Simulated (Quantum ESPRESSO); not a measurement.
**Magnetic state of RbFeF3 from several starts**

Wanted: the moments of RbFeF3 and the energy of each order that was tried.

Method: LDA; plane waves with GBRV 1.5 LDA potentials, no spin-orbit coupling, in Quantum ESPRESSO 7.5.

Report form: the programs' logs are mostly left out.

**1. Starting point**

It takes space group Pm-3m (No. 221, cubic). Conventional cell: a = 4.221 Å, b = 4.221 Å, c = 4.221 Å, α = 90.00°, β = 90.00°, γ = 90.00°. Rb has 12 F at 2.98 Å nearest. Nearest to Fe lie 6 F at 2.11 Å. F has 2 Fe at 2.11 Å and 4 Rb at 2.98 Å nearest. Farther neighbours and most contacts between anions are not listed.

The cell comes from Materials Project 2023-11-01, a database of computed structures, and need not be the stable phase.

**2. Start 1: ferro +**

The signs are those of the starting moments on the seeded atoms, the atoms that are given a moment.

Contents of pw.in:

```
&CONTROL
  calculation = 'scf'
  prefix = 'pwscf'
  outdir = './tmp'
  pseudo_dir = './pseudo'
  disk_io = 'nowf'
/
&SYSTEM
  ibrav = 0
  celldm(1) = 8
  nat = 5
  ntyp = 3
  ecutwfc = 40
  ecutrho = 280
  nbnd = 34
  occupations = 'smearing'
  smearing = 'fd'
  degauss = 0.00367493
  nspin = 2
  starting_magnetization(1) = 0
  starting_magnetization(2) = 0.25
  starting_magnetization(3) = 0
/
&ELECTRONS
  conv_thr = 1d-08
  electron_maxstep = 150
  mixing_beta = 0.3
/
ATOMIC_SPECIES
Rb     85.4678 rb_lda_v1.uspp.F.UPF
Fe     55.8450 fe_lda_v1.5.uspp.F.UPF
F      18.9984 f_lda_v1.4.uspp.F.UPF
CELL_PARAMETERS alat
   0.9969947006972    0.0000000000000    0.0000000000000
   0.0000000000000    0.9969947006972    0.0000000000000
   0.0000000000000    0.0000000000000    0.9969947006972
ATOMIC_POSITIONS crystal
Rb      0.0000000000    0.0000000000    0.0000000000
Fe      0.5000000000    0.5000000000    0.5000000000
F       0.0000000000    0.5000000000    0.5000000000
F       0.5000000000    0.0000000000    0.5000000000
F       0.5000000000    0.5000000000    0.0000000000
K_POINTS automatic
6 6 6 0 0 0
```

Run with:

```sh
> OMP_NUM_THREADS=1 mpirun -n 4 pw.x -nk 4 -in pw.in > pw.out
```

Elapsed: 11 s, on 4 MPI ranks of Intel Xeon Platinum 8488C (Sapphire Rapids), shared host; peak memory 0.48 GiB.

Spin moment in the atom's sphere by atom:

| atom | spin moment in the atom's sphere (μB) |
| --- | --- |
| Rb1 | 0.00 |
| Fe2 | 3.43 |
| F3 | 0.09 |
| F4 | 0.09 |
| F5 | 0.09 |

Read from the output:

* smearing term TS: 0.03712 eV
* magnetization: 4 μB
* absolute magnetization: 4.02 μB
* final state: ferromagnetic

**3. Run 2, typed as antiferro q=(1/2,1/2,1/2) +−**

The cell is doubled to 10 atoms to hold this order. The wavevector q is in fractions of the reciprocal vectors of the crystal's primitive cell, as the cells of these inputs are built from it; moments change sign between cells as cos(2π q·R).

Contents of pw.in:

```
&CONTROL
  calculation = 'scf'
  prefix = 'pwscf'
  outdir = './tmp'
  pseudo_dir = './pseudo'
  disk_io = 'nowf'
/
&SYSTEM
  ibrav = 0
  celldm(1) = 8
  nat = 10
  ntyp = 4
  ecutwfc = 40
  ecutrho = 280
  nbnd = 60
  occupations = 'smearing'
  smearing = 'fd'
  degauss = 0.00367493
  nspin = 2
  starting_magnetization(1) = 0
  starting_magnetization(2) = 0.25
  starting_magnetization(3) = -0.25
  starting_magnetization(4) = 0
/
&ELECTRONS
  conv_thr = 2d-08
  electron_maxstep = 150
  mixing_beta = 0.3
/
ATOMIC_SPECIES
Rb     85.4678 rb_lda_v1.uspp.F.UPF
Fe1    55.8450 fe_lda_v1.5.uspp.F.UPF
Fe2    55.8450 fe_lda_v1.5.uspp.F.UPF
F      18.9984 f_lda_v1.4.uspp.F.UPF
CELL_PARAMETERS alat
   1.9939894013943    0.0000000000000    0.0000000000000
   0.9969947006972    0.9969947006972    0.0000000000000
   0.9969947006972    0.0000000000000    0.9969947006972
ATOMIC_POSITIONS crystal
Rb      0.0000000000    0.0000000000    0.0000000000
Rb      0.5000000000    0.0000000000    0.0000000000
Fe1     0.7500000000    0.5000000000    0.5000000000
Fe2     0.2500000000    0.5000000000    0.5000000000
F       0.5000000000    0.5000000000    0.5000000000
F       0.0000000000    0.5000000000    0.5000000000
F       0.0000000000    0.0000000000    0.5000000000
F       0.5000000000    0.0000000000    0.5000000000
F       0.0000000000    0.5000000000    0.0000000000
F       0.5000000000    0.5000000000    0.0000000000
K_POINTS automatic
3 6 6 0 0 0
```

The job ended after 41 s (4 MPI ranks; peak memory 0.86 GiB; 2.7 min of CPU time).

Spin moment in the atom's sphere by atom:

```
atom  spin moment in the atom's sphere (μB)
 Rb1                                   0.00
 Rb2                                   0.00
 Fe3                                   3.35
 Fe4                                  -3.35
  F5                                   0.00
  F6                                   0.00
  F7                                   0.00
  F8                                   0.00
  F9                                   0.00
 F10                                   0.00
```

This step gave:

- smearing term TS: 0.1891 eV
- magnetization: 0 μB
- absolute magnetization: 7.41 μB
- final state: antiferromagnetic

**4. Run 3 (antiferro q=(0,0,1/2) +−)**

This order needs a doubled cell of 10 atoms.

Contents of pw.in:

```
&CONTROL
  calculation = 'scf'
  prefix = 'pwscf'
  outdir = './tmp'
  pseudo_dir = './pseudo'
  disk_io = 'nowf'
/
&SYSTEM
  ibrav = 0
  celldm(1) = 8
  nat = 10
  ntyp = 4
  ecutwfc = 40
  ecutrho = 280
  nbnd = 60
  occupations = 'smearing'
  smearing = 'fd'
  degauss = 0.00367493
  nspin = 2
  starting_magnetization(1) = 0
  starting_magnetization(2) = 0.25
  starting_magnetization(3) = -0.25
  starting_magnetization(4) = 0
/
&ELECTRONS
  conv_thr = 2d-08
  electron_maxstep = 150
  mixing_beta = 0.3
/
ATOMIC_SPECIES
Rb     85.4678 rb_lda_v1.uspp.F.UPF
Fe1    55.8450 fe_lda_v1.5.uspp.F.UPF
Fe2    55.8450 fe_lda_v1.5.uspp.F.UPF
F      18.9984 f_lda_v1.4.uspp.F.UPF
CELL_PARAMETERS alat
   0.9969947006972    0.0000000000000    0.0000000000000
   0.0000000000000    0.9969947006972    0.0000000000000
   0.0000000000000    0.0000000000000    1.9939894013943
ATOMIC_POSITIONS crystal
Rb      0.0000000000    0.0000000000    0.0000000000
Rb      0.0000000000    0.0000000000    0.5000000000
Fe1     0.5000000000    0.5000000000    0.2500000000
Fe2     0.5000000000    0.5000000000    0.7500000000
F       0.0000000000    0.5000000000    0.2500000000
F       0.0000000000    0.5000000000    0.7500000000
F       0.5000000000    0.0000000000    0.2500000000
F       0.5000000000    0.0000000000    0.7500000000
F       0.5000000000    0.5000000000    0.0000000000
F       0.5000000000    0.5000000000    0.5000000000
K_POINTS automatic
6 6 3 0 0 0
```

The job ended after 50 s (4 MPI ranks; peak memory 0.9 GiB; 3.3 min of CPU time).

Spin moment in the atom's sphere by atom:

```csv
atom,spin moment in the atom's sphere (μB)
Rb1,0.00
Rb2,0.00
Fe3,3.40
Fe4,-3.40
F5,0.09
F6,-0.09
F7,0.09
F8,-0.09
F9,0.00
F10,0.00
```

Numbers from this step:

```yaml
smearing_term_ts: 0.09318 eV
magnetization: 0 μB
absolute_magnetization: 7.822 μB
final_state: antiferromagnetic
```

**5. Run 4 (no spin polarisation)**

Contents of pw.in:

```
&CONTROL
  calculation = 'scf'
  prefix = 'pwscf'
  outdir = './tmp'
  pseudo_dir = './pseudo'
  disk_io = 'nowf'
/
&SYSTEM
  ibrav = 0
  celldm(1) = 8
  nat = 5
  ntyp = 3
  ecutwfc = 40
  ecutrho = 280
  nbnd = 32
  occupations = 'smearing'
  smearing = 'fd'
  degauss = 0.00367493
/
&ELECTRONS
  conv_thr = 1d-08
  electron_maxstep = 150
  mixing_beta = 0.3
/
ATOMIC_SPECIES
Rb     85.4678 rb_lda_v1.uspp.F.UPF
Fe     55.8450 fe_lda_v1.5.uspp.F.UPF
F      18.9984 f_lda_v1.4.uspp.F.UPF
CELL_PARAMETERS alat
   0.9969947006972    0.0000000000000    0.0000000000000
   0.0000000000000    0.9969947006972    0.0000000000000
   0.0000000000000    0.0000000000000    0.9969947006972
ATOMIC_POSITIONS crystal
Rb      0.0000000000    0.0000000000    0.0000000000
Fe      0.5000000000    0.5000000000    0.5000000000
F       0.0000000000    0.5000000000    0.5000000000
F       0.5000000000    0.0000000000    0.5000000000
F       0.5000000000    0.5000000000    0.0000000000
K_POINTS automatic
6 6 6 0 0 0
```

It took 6.3 s on 4 MPI ranks; peak memory 0.42 GiB; 25 s of CPU time.

Numbers from this step:

```yaml
smearing_term_ts: 0.08692 eV
final_state: non-magnetic (no spin polarisation)
```

**6. Ranking**

An order is kept where moments of 0.15 μB or more survive with the typed signs; meshes match where a doubled cell samples the same k points as the first cell.

Orders:

```csv
start,final state,typed order kept,energy over the lowest (meV a seeded atom),largest site moment (μB),net moment (μB a cell of the first run),mesh matched,CPU time (s)
ferro +,ferromagnetic,yes,1.859,3.434,4,yes,44.16
"antiferro q=(1/2,1/2,1/2) +-",antiferromagnetic,yes,25.99,3.347,0,yes,161.8
"antiferro q=(0,0,1/2) +-",antiferromagnetic,yes,0,3.404,0,yes,199.9
no spin polarisation,non-magnetic,-,1816,0,0,yes,24.56
```

**7. Energy mapping**

E = −Σ J e·e over ordered pairs of unit vectors, so each pair counts twice. As many shells are taken as there are differences of energy, so the couplings are solved for and no residual tests the model; further shells are folded in, and shells whose pairs keep their relative signs in all orders cancel and are not probed. Couplings from the energies:

| pair | distance (Å) | neighbours an atom | J (meV) |
| --- | --- | --- | --- |
| Fe-Fe | 4.221 | 6 | 2.011 |
| Fe-Fe | 5.969 | 12 | -0.619 |

**8. Results**

```json
{
  "lowest state found": "antiferromagnetic (from antiferro q=(0,0,1/2) +-)",
  "largest site moment": "3.40 μB",
  "next state with moments": "ferromagnetic, 1.86 meV a seeded atom higher",
  "state without moments": "1816 meV a seeded atom higher",
  "J of the weightiest shell (Fe-Fe, 4.22 Å; E = −Σ J e·e, ordered pairs)": "2.01 meV"
}
```

**Reading.** The two lowest states lie so close that the mesh, the smearing, the functional or spin–orbit coupling could swap them. Forming the moments gains more than four times the spread of the orders, as local moments do. The smearing terms TS of the orders run from 37 to 95 meV a seeded atom, so the differences would change at a smaller width: an order with a larger TS is lowered more by the smearing. The largest moment changes by 2.5 % between the kept orders, as for well localised moments. Only these 4 starts were compared; other wavevectors, canted and longer-period orders were not. No Hubbard term acts here. In such compounds local and semilocal functionals without one often delocalise the d electrons, and can shrink or lose moments and miss the size, sign and order of the couplings. The smearing term is large for its width, so states at the Fermi level are partly filled: at this level the cell is a metal or has a gap of a few widths at most.

[Logs and program files are shortened in this print: banners, set-up blocks, solver, clock and traceback lines can be left out without a mark of their own.]

[Logs are printed without paths, hosts, clocks, repeated set-up lines and the standing remarks that a program may print on its own settings, such as how far it seeks lower states.]

[Hosts, paths, dates, database ids (printed as entryN), source tags and the programs' standing remarks are cut or masked in the printed files.]

[Where a cell is said to come from a database of computed structures, the database is the Materials Project.]
